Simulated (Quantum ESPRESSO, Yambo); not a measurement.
PbS (Galena), treated twice.

The database entry behind the starting cell differs from later determinations by our own check (about 0.1 % short), so it need not match the best structure at ambient conditions.

```
Pb S
1.0
     0.00000    2.96575    2.96575
     2.96575    0.00000    2.96575
     2.96575    2.96575    0.00000
Pb S
1 1
Direct
  0.00000 0.00000 0.00000
  0.50000 0.50000 0.50000
```

The cell and positions come from the Crystallography Open Database and are kept as given unless a step says otherwise. Spin-orbit coupling is left out unless a run names it.

The first (Yambo, G0W0 on PBE, norm-conserving files, 4×4×4 mesh, 265 bands, screening to 231.3 eV, Godby-Needs plasmon pole) moved the gap on the mesh from 0.37 eV to 0.68 eV.

What gap does the second give (Yambo, one-shot COHSEX on PBE, norm-conserving files, 4×4×4 mesh, 265 bands, screening to 231.3 eV, static)?

1.44 eV, that is +0.75 eV from the first. The static limit lacks the factor Z and usually overshoots.

In the one-shot COHSEX run levels were corrected at 2 k points alone, so a gap called «on the mesh» is the least over those, and an edge elsewhere would be missed.

The 4×4×4 mesh is coarse for this cell, which bears on the long-range parts of exchange and screening.

Wall times in the study that this comes from, which may hold more runs than are used here (PBE, PbS, 2 atoms, cutoff 76 Ry), all on 4 MPI ranks of Intel Xeon Platinum 8259CL at 2.50GHz (Skylake/Cascade Lake), shared host:

| program | run | k-mesh | bands | wall time |
| --- | --- | --- | --- | --- |
| Quantum ESPRESSO's pw.x | SCF | 6×6×6 | – | 8.5 s |
| Quantum ESPRESSO's pw.x | states at fixed density | 4×4×4 | 629 | 92 s |

Each time is that of one step. Some steps read the files of earlier runs, which need not all be listed here.

[Paths, hosts, dates, memory and timing lines, banners, echoed tables and standing remarks are left out of the program output.]

[Logs are printed without paths, hosts, clocks, repeated set-up lines and the standing remarks that a program may print on its own settings, such as how far it seeks lower states.]

[Runs of the session that timed out or met a known fault of the program may be left out.]

[Hosts, paths, dates, database ids (printed as entryN), source tags and the programs' standing remarks are cut or masked in the printed files.]

[This study's Quantum ESPRESSO runs used version 7.5.]
